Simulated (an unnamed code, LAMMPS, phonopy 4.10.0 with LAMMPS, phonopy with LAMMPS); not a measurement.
# Te2Mo (P-6m2): what fitted potentials make of the phonons

Aim: how well do published interatomic potentials give the phonons of Te2Mo (P-6m2)?

Method: DFT LDA, scalar-relativistic, plane waves, PAW (first level), in the unnamed code.

This is a report of a sequence of runs, with most program output left out.

**1. The starting structure**

It takes space group P-6m2 (No. 187, hexagonal). The conventional cell has a = 3.560 Å, b = 3.560 Å, c = 17.524 Å, α = 90.00°, β = 90.00°, γ = 120.00°. Nearest to Te lie 3 Mo at 2.73 Å. Nearest to Mo lie 6 Te at 2.73 Å. Farther neighbours and most contacts between anions are not listed.

**2. A first look**

A cheap run with smearing and empty bands tells whether the crystal has a gap, which sets the smearing width and the k meshes later on.

Contents of input.yaml:

```yaml
crystal:
  lattice:
    - [3.56023281, 0.0, 0.0]
    - [-1.78011641, 3.08325206, 0.0]
    - [0.0, 0.0, 17.52405782]
  atoms:
    - { symbol: Te, position: [0.33333333, 0.66666667, 0.89785545] }
    - { symbol: Te, position: [0.33333333, 0.66666667, 0.10214455] }
    - { symbol: Mo, position: [0.0, 0.0, 0.0] }
kpoints:
  mp_grid: { grid: [6, 6, 1] }
hamiltonian:
  xc: lda
scf:
  occupations: { method: gaussian, width: 0.1 }
output:
  forces: true
  stress: true
  eigenvalues: true
```

The run is started by

```sh
$ dft run input.yaml --threads 2 --pin off --max-ram 5120MiB --backend cpu --events-out ev --progress --plain --runs-dir out
```

Wall time 2.1 s (2 threads of Arm Neoverse V1, shared host); peak memory 0.35 GiB; 3.5 s of CPU time.

Numbers from this step:

* pressure: -1.788 GPa
* gap on the k-mesh: 1.042 eV
* volume per atom: 64.12 Å³

A gap of 1.0 eV opens on this mesh, so the crystal is taken as an insulator; the start stands at -1.8 GPa.

**3. Relaxing the cell and atoms**

Harmonic phonons need atoms free of forces, and the cell at zero pressure is wanted, so the reference level first brings cell and atoms to rest.

input.yaml, the sections that differ from step 2:

```yaml
kpoints:
  mp_grid: { grid: [9, 9, 2] }
scf:
  occupations: { method: gaussian, width: 0.02 }
output:
  forces: true
  stress: true
  eigenvalues: true
  write_density: true
  write_potential: true
  elf: true
  volumetric_format: npy
relax:
  adjacent_minimum: "off"
  f_tol: 0.005
  max_steps: 80
  cell: { stress_tol: 0.05 }
# crystal, hamiltonian: as in step 2
```

The job ended after 41 s (2 threads; peak memory 0.45 GiB; 80 s of CPU time).

Relaxation path:

```csv
step,energy less that of the first step (eV),largest force component (eV/Å),pressure (GPa),volume (Å³)
1,0.0000,0.4222,-1.79,192.36
2,0.0234,1.0574,2.81,176.28
3,-0.0614,0.1446,-0.52,184.59
4,-0.0658,0.0077,0.02,182.33
5,-0.0658,0.0045,0.00,182.32
6*,-0.0650,0.0044,0.00,182.32
```

Relaxation steps marked * repeat the geometry before them on a plane-wave basis chosen anew for their cell, so energy and pressure can jump there. Relaxation step 2 was tried and not accepted.

Forces are held to the 12 operations that the run works with; a distortion that breaks them can't arise in this run.

```csv
"conventional cell, symmetrised",before,after,change
a (Å),3.560,3.466,-2.6 %
b (Å),3.560,3.466,-2.6 %
```

Final coordinates:

```xyz
3
Lattice="3.4665 0.0000 0.0000 -1.7332 3.0021 0.0000 0.0000 0.0000 17.5199" Properties=species:S:1:pos:R:3
Te    0.0000    2.0014   15.7247
Te    0.0000    2.0014    1.7952
Mo    0.0000    0.0000    0.0000
```

Numbers from this step:

- pressure: -0.004689 GPa
- gap on the k-mesh: 1.241 eV
- volume per atom: 60.77 Å³

**4. Tight relaxation**

Linear response wants forces and stress near zero, so the relaxation is tightened. Mesh or smearing change with it, which can move the cell a little.

Contents of input.yaml:

```yaml
crystal:
  lattice:
    - [3.4664705446, 2.8e-09, 0.0]
    - [-1.7332352747, 3.0020515517, 0.0]
    - [0.0, 0.0, 17.5198973691]
  atoms:
    - { symbol: Te, position: [0.3333333333, 0.6666666667, 0.8975321915] }
    - { symbol: Te, position: [0.3333333333, 0.6666666667, 0.1024678085] }
    - { symbol: Mo, position: [0.0, 0.0, 0.0] }
kpoints:
  mp_grid: { grid: [9, 9, 2] }
hamiltonian:
  xc: lda
scf:
  occupations: { method: fixed }
output:
  forces: true
  stress: true
  eigenvalues: true
relax:
  adjacent_minimum: "off"
  f_tol: 0.001
  max_steps: 60
  cell: { stress_tol: 0.01 }
```

It took 23 s on 2 threads; peak memory 0.43 GiB; 46 s of CPU time.

Little changed from the start: no atom moved by 0.005 Å and no cell edge by 0.1 %.

Worked out from the results:

```
pressure          : 1.10e-4 GPa
gap on the k-mesh : 1.240 eV
volume per atom   : 60.78 Å³
```

The pressure is down to 1.1e-4 GPa, small enough for phonons.

**5. Linear response in the unnamed code**

Linear response needs no supercell and no finite shift, so it serves as the reference. The field response is left out, so that neither side holds an LO-TO term.

Contents of input.yaml:

```yaml
crystal:
  lattice:
    - [3.4667354894, 2.8e-09, 0.0]
    - [-1.7333677471, 3.0022810006, 0.0]
    - [0.0, 0.0, 17.5198275933]
  atoms:
    - { symbol: Te, position: [0.3333333333, 0.6666666667, 0.8975550758] }
    - { symbol: Te, position: [0.3333333333, 0.6666666667, 0.1024449242] }
    - { symbol: Mo, position: [0.0, 0.0, 0.0] }
kpoints:
  mp_grid: { grid: [9, 9, 2] }
hamiltonian:
  xc: lda
scf:
  occupations: { method: fixed }
output:
  eigenvalues: true
phonons:
  method: dfpt
  qmesh: [3, 3, 1]
  temperatures: { t_max: 1000, t_step: 50 }
  qpath:
    path:
      - [[0.0, 0.0, 0.0], [0.5, 0.0, 0.0], [0.33333333, 0.33333333, 0.0], [0.0, 0.0, 0.0], [0.0, 0.0, 0.5], [0.5, 0.0, 0.5], [0.33333333, 0.33333333, 0.5], [0.0, 0.0, 0.5]]
      - [[0.5, 0.0, 0.5], [0.5, 0.0, 0.0]]
      - [[0.33333333, 0.33333333, 0.5], [0.33333333, 0.33333333, 0.0]]
    npoints: 12
```

It took 3.7 min on 2 threads; peak memory 1.3 GiB.

Worked out from the results:

* sum-rule residual before enforcement: 8.42e-5 eV/Å²
* lowest frequency on the path: 0 cm⁻¹
* share of modes beyond 3i cm⁻¹ on the dense interpolated mesh: 0
* mean frequency: 161.9 cm⁻¹
* Debye temperature (second moment): 331 K
* logarithmic mean frequency: 141.8 cm⁻¹
* highest optical zone-centre mode (no LO-TO term): 299.7 cm⁻¹
* lowest optical zone-centre mode: 120.1 cm⁻¹
* lowest mode on the q mesh (acoustic ones at the zone centre apart): 63.06 cm⁻¹
* zero-point energy per atom: 30.09 meV
* heat capacity at 300 K: 23.49 J/(mol atoms K)
* vibrational entropy at 300 K: 35.28 J/(mol atoms K)

Frequencies (cm⁻¹) at each irreducible wavevector; negative means imaginary. Frequencies by wavevector:

```csv
q (fractions),star,mode 1,mode 2,mode 3,mode 4,mode 5,mode 6,mode 7,mode 8,mode 9
0 0 0,1,0,0,0,120.1,120.1,176.1,242.2,242.2,299.7
0 0.3333 0,6,70.95,79.58,106,131.5,154.1,161.7,242.2,250.6,275.7
0.3333 0.3333 0,2,63.06,106.4,118.3,148.8,153,153.5,229.5,264.1,264.4
```

No LO-TO term; unit eigenvectors of the mass-weighted matrix. The modes at Γ (shares of kinetic energy by element, %):

```csv
mode,frequency (cm⁻¹),Te %,Mo %
1,0.0,73,27
2,0.0,73,27
3,0.0,73,27
4,120.1,100,0
5,120.1,100,0
6,176.1,100,0
7,242.2,27,73
8,242.2,27,73
9,299.7,27,73
```

Displacements in mode 4 (120.1 cm⁻¹), the largest set to 1:
```
Te1  0.38  1.00  0.00
Te2 -0.38 -1.00  0.00
Mo3  0.00  0.00  0.00
```

Displacements in mode 9 (299.7 cm⁻¹), the largest set to 1:
```
Te1  0.00  0.00 -0.38
Te2  0.00  0.00 -0.38
Mo3  0.00  0.00  1.00
```

The lowest mode on the 3×3×1 mesh, acoustic ones at Γ apart, lies at 63 cm⁻¹.

**6. Relaxing the cell, LAMMPS modified Stillinger-Weber (dichalcogenides)**

A level has its own equilibrium cell, which is sought here. A fitted potential has no electrons, so forces cost next to nothing and the supercell can be larger; its curvature is only as good as its fit.

This step: modified Stillinger-Weber (dichalcogenides) interatomic potential (LAMMPS 22 Jul 2025).

Contents of relax.py:

```python
import os
import numpy as np
from ase.io import read, write
from ase.calculators.lammpslib import LAMMPSlib
from ase.constraints import FixSymmetry
from ase.optimize import BFGS
from ase.filters import FrechetCellFilter

def calculator(label):
    return LAMMPSlib(lmpcmds=['pair_style sw/mod maxdelcs 0.25 0.35', 'pair_coeff * * tmd.sw.mod Te Mo'],
                     atom_types={'Te': 1, 'Mo': 2}, lammps_header=['units metal', 'atom_style atomic', 'atom_modify map array sort 0 0'], log_file=label + '.lammps', keep_alive=True)

atoms = read('POSCAR')
atoms.set_constraint(FixSymmetry(atoms, symprec=1e-3))
atoms.calc = calculator('relax')
opt = BFGS(FrechetCellFilter(atoms), trajectory='relax.traj')
if not opt.run(fmax=0.002, steps=80):
    raise RuntimeError('relaxation not converged')
print('cell', atoms.cell.cellpar().round(4), 'volume per atom', round(atoms.get_volume() / len(atoms), 4))
```

Contents of POSCAR:

```
Te Mo
 1.0000000000000000
     3.4667354893517430    0.0000000027858535    0.0000000000000000
    -1.7333677470884914    3.0022810005867604    0.0000000000000000
     0.0000000000000000    0.0000000000000000   17.5198275932852781
 Te  Mo 
   2   1
Direct
  0.3333333333333333  0.6666666666666666  0.8975550757697148
  0.3333333333333333  0.6666666666666666  0.1024449242302852
  0.0000000000000000 -0.0000000000000000 -0.0000000000000000
```

The run is started by

```sh
$ python relax.py
```

Step by step:

```csv
step,energy less that of the first step (eV),largest force (eV/Å),volume (Å³)
1,0.0000,0.0284,182.35
2,-0.0167,0.0250,183.70
3,-0.0722,0.0193,193.28
4,-0.0723,0.0120,193.67
5,-0.0723,0.0063,193.69
6,-0.0723,0.0004,193.67
```

```csv
"conventional cell, symmetrised",before,after,change
a (Å),3.467,3.576,+3.1 %
b (Å),3.467,3.576,+3.1 %
```

The relaxed structure:

```cif
data_structure
_symmetry_space_group_name_H-M 'P 1'
_symmetry_Int_Tables_number 1
_cell_length_a 3.5756
_cell_length_b 3.5756
_cell_length_c 17.4917
_cell_angle_alpha 90.000
_cell_angle_beta 90.000
_cell_angle_gamma 120.000
_cell_volume 193.67
loop_
_atom_site_label
_atom_site_type_symbol
_atom_site_fract_x
_atom_site_fract_y
_atom_site_fract_z
_atom_site_occupancy
Te1 Te 0.33333 0.66667 0.89779 1
Te2 Te 0.33333 0.66667 0.10222 1
Mo3 Mo 0.00000 0.00000 0.00000 1
```

Numbers from this step:

```yaml
volume_per_atom: 64.56 Å³
```

Its volume is 6.2 % above that of the first level.

**7. Forces on displaced supercells, LAMMPS modified Stillinger-Weber (dichalcogenides) (own cell)**

Moving one atom of a 5×5×1 supercell by 0.02 Å and reading all forces gives a row of force constants; symmetry keeps the number of cells small.

Contents of forces.py:

```python
import os
import numpy as np
from ase.io import read, write
from ase.calculators.lammpslib import LAMMPSlib
from glob import glob

def calculator(label):
    return LAMMPSlib(lmpcmds=['pair_style sw/mod maxdelcs 0.25 0.35', 'pair_coeff * * tmd.sw.mod Te Mo'],
                     atom_types={'Te': 1, 'Mo': 2}, lammps_header=['units metal', 'atom_style atomic', 'atom_modify map array sort 0 0'], log_file=label + '.lammps', keep_alive=True)

forces = []
for name in sorted(glob('POSCAR-*')):
    atoms = read(name, format='vasp')
    atoms.calc = calculator(name.replace('POSCAR', 'disp'))
    forces.append(atoms.get_forces())
    print(name, 'energy', round(atoms.get_potential_energy(), 6), 'eV  largest force', round(float(abs(forces[-1]).max()), 5), 'eV/A', flush=True)
np.save('forces.npy', np.array(forces))
```

Contents of POSCAR:

```
Te Mo
 1.0000000000000000
     3.5755733514457440    0.0000000000000000    0.0000000000000000
    -1.7877867007228725    3.0965373410129224    0.0000000000000000
     0.0000000000000000    0.0000000000000000   17.4917178000000000
 Te  Mo 
   2   1
Direct
  0.3333333333333333  0.6666666666666666  0.8977850000000001
  0.3333333333333333  0.6666666666666666  0.1022150000000000
  0.0000000000000000  0.0000000000000000  0.0000000000000000
```

Contents of displace.py:

```python
import phonopy
from phonopy.interface.calculator import read_crystal_structure, write_supercells_with_displacements

cell, info = read_crystal_structure('POSCAR', interface_mode='vasp')
ph = phonopy.Phonopy(cell, supercell_matrix=[5, 5, 1], primitive_matrix='P')
ph.generate_displacements(distance=0.02)
write_supercells_with_displacements('vasp', ph.supercell, ph.supercells_with_displacements)
ph.save('phonopy_disp.yaml')
print(len(ph.supercells_with_displacements), 'displaced supercells of', len(ph.supercell), 'atoms')
```

The run is started by

```sh
$ python displace.py
$ python forces.py
```

The largest force components lie between 0.19 and 0.35 eV/Å.

**8. From forces to phonons, LAMMPS modified Stillinger-Weber (dichalcogenides) (own cell)**

Forces over shifts give the constants, symmetry fills in the rest, and the drift of the forces is removed so that the acoustic modes vanish at Γ. Only wavevectors that fit the supercell are exact.

Contents of phonons.py:

```python
import numpy as np
import phonopy

ph = phonopy.load('phonopy_disp.yaml', produce_fc=False, is_nac=False)
f = np.load('forces.npy')
ph.forces = f - f.mean(axis=1, keepdims=True)
ph.produce_force_constants()
ph.symmetrize_force_constants()
ph.run_mesh([5, 5, 1], is_gamma_center=True)
for q, w, x in zip(ph.mesh.qpoints, ph.mesh.weights, ph.mesh.frequencies):
    print('q', np.round(q, 4), 'weight', w, 'THz', np.round(x, 3))
ph.run_mesh([15, 15, 15], is_gamma_center=True)
ph.run_thermal_properties(temperatures=[100, 300], cutoff_frequency=0.05)
for t, F, S, C in zip(*ph.thermal_properties.thermal_properties):
    print(f'T {t:.0f} K  F {F:.3f} kJ/mol  S {S:.3f} J/K/mol  Cv {C:.3f} J/K/mol')
```

The run is started by

```sh
$ python phonons.py
```

Numbers from this step:

| Quantity | Value |
| --- | --- |
| mean frequency | 165.1 cm⁻¹ |
| Debye temperature (second moment) | 337 K |
| logarithmic mean frequency | 145 cm⁻¹ |
| highest optical zone-centre mode (no LO-TO term) | 330.9 cm⁻¹ |
| lowest optical zone-centre mode | 116.8 cm⁻¹ |
| lowest mode on the q mesh (acoustic ones at the zone centre apart) | 37.65 cm⁻¹ |
| zero-point energy per atom | 30.69 meV |
| heat capacity at 300 K | 23.47 J/(mol atoms K) |
| vibrational entropy at 300 K | 34.85 J/(mol atoms K) |

No LO-TO term; unit eigenvectors of the mass-weighted matrix. Modes at Γ, with each element's share of the kinetic energy:

```csv
mode,frequency (cm⁻¹),Te %,Mo %
1,0.0,73,27
2,0.0,73,27
3,0.0,73,27
4,116.8,100,0
5,116.8,100,0
6,189.7,100,0
7,241.4,27,73
8,241.4,27,73
9,330.9,27,73
```

Frequencies (cm⁻¹) at each irreducible wavevector; negative means imaginary. Frequencies by wavevector:

```csv
q (fractions),star,mode 1,mode 2,mode 3,mode 4,mode 5,mode 6,mode 7,mode 8,mode 9
0 0 0,1,0,0,0,116.8,116.8,189.7,241.3,241.3,330.9
0.2 0 0,6,37.65,50.67,82.25,118.1,136.3,179.3,238.1,245.3,316.2
0.4 0 0,6,84.29,98.38,120.2,137.2,150.3,164.8,231.8,246.7,287.5
0.2 0.2 0,6,77.99,90.32,119.5,123.8,151,166.1,236.1,245.2,293.3
0.4 0.2 0,6,98.84,111.2,136.4,140.7,153.9,155.2,232.1,245.9,275.4
```

Phonopy, no LO-TO term. The phonon branches at the labelled points (cm⁻¹):

```csv
point,branch 1,branch 2,branch 3,branch 4,branch 5,branch 6,branch 7,branch 8,branch 9
Γ,0,0,0,117,117,190,241,241,331
halfway,53,61,100,119,142,175,236,246,309
M,89,112,120,146,149,162,231,246,282
halfway,100,106,134,142,152,157,232,246,277
K,97,130,132,140,151,158,231,246,271
halfway,63,76,107,121,146,171,237,245,303
Γ,0,0,0,117,117,190,241,241,331
halfway,0,0,0,117,117,190,241,241,331
A,0,0,0,117,117,190,241,241,331
halfway,53,61,100,119,142,175,236,246,309
L,89,112,120,146,149,162,231,246,282
halfway,100,106,134,142,152,157,232,246,277
H,97,130,132,140,151,158,231,246,271
halfway,63,76,107,121,146,171,237,245,303
A,0,0,0,117,117,190,241,241,331
jump to L,89,112,120,146,149,162,231,246,282
halfway,89,112,120,146,149,162,231,246,282
M,89,112,120,146,149,162,231,246,282
jump to H,97,130,132,140,151,158,231,246,271
halfway,97,130,132,140,151,158,231,246,271
K,97,130,132,140,151,158,231,246,271
```

The phonon density of states has structure finer than the step of the table below, so its rows give means over 10 cm⁻¹, whole bins alone (the curve runs from -10 to 351 cm⁻¹). Peaks (cm⁻¹: height): Mo 232.8: 0.0747, 246.5: 0.114, 282.8: 0.0291; Te 96.7: 0.0490, 119.4: 0.0959, 151.1: 0.0821, 246.5: 0.0271.

Phonopy on the run's constants, 19x19x5 mesh, Gaussian sigma 2.6 cm-1. The phonon density of states by wavenumber; means over each step; values in 1/cm⁻¹/cell:

```csv
wavenumber (cm⁻¹),Mo,Te
0,5.6e-4,0.00153
10,0.00119,0.00337
20,0.00185,0.00543
30,0.00195,0.00600
40,0.00273,0.00846
50,0.00304,0.00998
60,0.00408,0.0141
70,0.00425,0.0159
80,0.00552,0.0225
90,0.00755,0.0369
100,0.00638,0.0394
110,0.00357,0.0257
120,0.00251,0.0768
130,0.00272,0.0559
140,0.00191,0.0531
150,0.00311,0.0667
160,0.00586,0.0464
170,0.00289,0.0270
180,9.2e-4,0.0160
190,1.2e-4,0.00583
200,0,4.3e-5
210,0,0
220,3.0e-4,8.9e-5
230,0.0408,0.0129
240,0.0669,0.0200
250,0.0476,0.0113
260,9.5e-5,1.9e-5
270,0.00692,8.4e-4
280,0.0254,0.00417
290,0.0171,0.00363
300,0.0114,0.00298
310,0.00897,0.00273
320,0.00760,0.00259
330,0.00408,0.00149
340,5.4e-5,2.1e-5
```

Harmonic thermodynamic functions per atom, summed by phonopy over a mesh off the zone centre; melting is ignored. Thermodynamic functions:

```csv
T (K),F_vib (meV/atom),S (J/mol-atom/K),C_V (J/mol-atom/K)
0,30.69,0,0
50,29.93,4.184,7.507
100,25.67,12.29,15.93
200,5.58,25.63,21.85
300,-26.03,34.85,23.47
400,-65.86,41.7,24.09
500,-112,47.11,24.39
600,-163.2,51.58,24.56
700,-218.7,55.37,24.66
800,-277.8,58.67,24.72
900,-340.1,61.58,24.77
1000,-405.3,64.19,24.8
```

The highest optical mode at Γ goes from 300 cm⁻¹ in the first level to 331 cm⁻¹, in a cell 6.2 % larger.

**9. Side by side: unnamed-code LDA and LAMMPS modified Stillinger-Weber (dichalcogenides) (own cell)**

Modes are matched by rank at each shared wavevector, so modes of unlike symmetry can be paired where their order differs.

Numbers from this step:

```yaml
root_mean_square_difference: 14.05 cm⁻¹
largest_difference: 31.24 cm⁻¹
root_mean_square_difference_on_the_path: 12.2 cm⁻¹
largest_difference_on_the_path: 34.1 cm⁻¹
```

Mode numbers are those of the first run; the acoustic modes at Γ are left out. Frequencies side by side, by row:

```csv
q (reciprocal lattice),mode,unnamed-code LDA (cm⁻¹),LAMMPS modified Stillinger-Weber (dichalcogenides) (own cell) (cm⁻¹)
0 0 0,4,120.1,116.8
0 0 0,5,120.1,116.8
0 0 0,6,176.1,189.7
0 0 0,7,242.2,241.3
0 0 0,8,242.2,241.3
0 0 0,9,299.7,330.9
```

Lines: unnamed-code LDA. The phonon branches at the labelled points (cm⁻¹):

```csv
point,branch 1,branch 2,branch 3,branch 4,branch 5,branch 6,branch 7,branch 8,branch 9
Γ,0,0,0,120,120,176,242,242,300
halfway,57,60,93,128,147,163,243,249,284
M,79,105,109,136,154,167,241,250,268
halfway,77,104,108,145,152,161,234,259,266
K,63,106,118,149,153,154,230,264,264
halfway,66,70,96,132,150,160,242,252,280
Γ,0,0,0,120,120,176,242,242,300
halfway,0,0,0,120,120,176,242,242,300
A,0,0,0,120,120,176,242,242,300
halfway,57,60,93,128,147,163,243,249,284
L,79,105,109,136,154,167,241,250,268
halfway,77,104,108,145,152,161,234,259,266
H,63,106,118,149,153,154,230,264,264
halfway,66,70,96,132,150,160,242,252,280
A,0,0,0,120,120,176,242,242,300
L,79,105,109,136,154,167,241,250,268
halfway,79,105,109,136,154,167,241,250,268
M,79,105,109,136,154,167,241,250,268
H,63,106,118,149,153,154,230,264,264
halfway,63,106,118,149,153,154,230,264,264
K,63,106,118,149,153,154,230,264,264
```

The same for LAMMPS modified Stillinger-Weber (dichalcogenides) (own cell):

```csv
point,branch 1,branch 2,branch 3,branch 4,branch 5,branch 6,branch 7,branch 8,branch 9
Γ,0,0,0,117,117,190,241,241,331
M,89,112,120,146,149,162,231,246,282
K,97,130,132,140,151,158,231,246,271
Γ,0,0,0,117,117,190,241,241,331
A,0,0,0,117,117,190,241,241,331
L,89,112,120,146,149,162,231,246,282
H,97,130,132,140,151,158,231,246,271
A,0,0,0,117,117,190,241,241,331
L,89,112,120,146,149,162,231,246,282
M,89,112,120,146,149,162,231,246,282
H,97,130,132,140,151,158,231,246,271
K,97,130,132,140,151,158,231,246,271
```

Differences on the mesh leave out the acoustic modes at Γ and count each listed wavevector once.

The two meshes share Γ alone, where the optical modes differ by 31.2 cm⁻¹ at most.

(Continued in part 2 of 3.)

[Host names and launcher messages were left out of these logs when they were recorded.]

[Logs are printed without paths, hosts, clocks, repeated set-up lines and the standing remarks that a program may print on its own settings, such as how far it seeks lower states.]

[Hosts, paths, dates, database ids (printed as entryN), source tags and the programs' standing remarks are cut or masked in the printed files.]
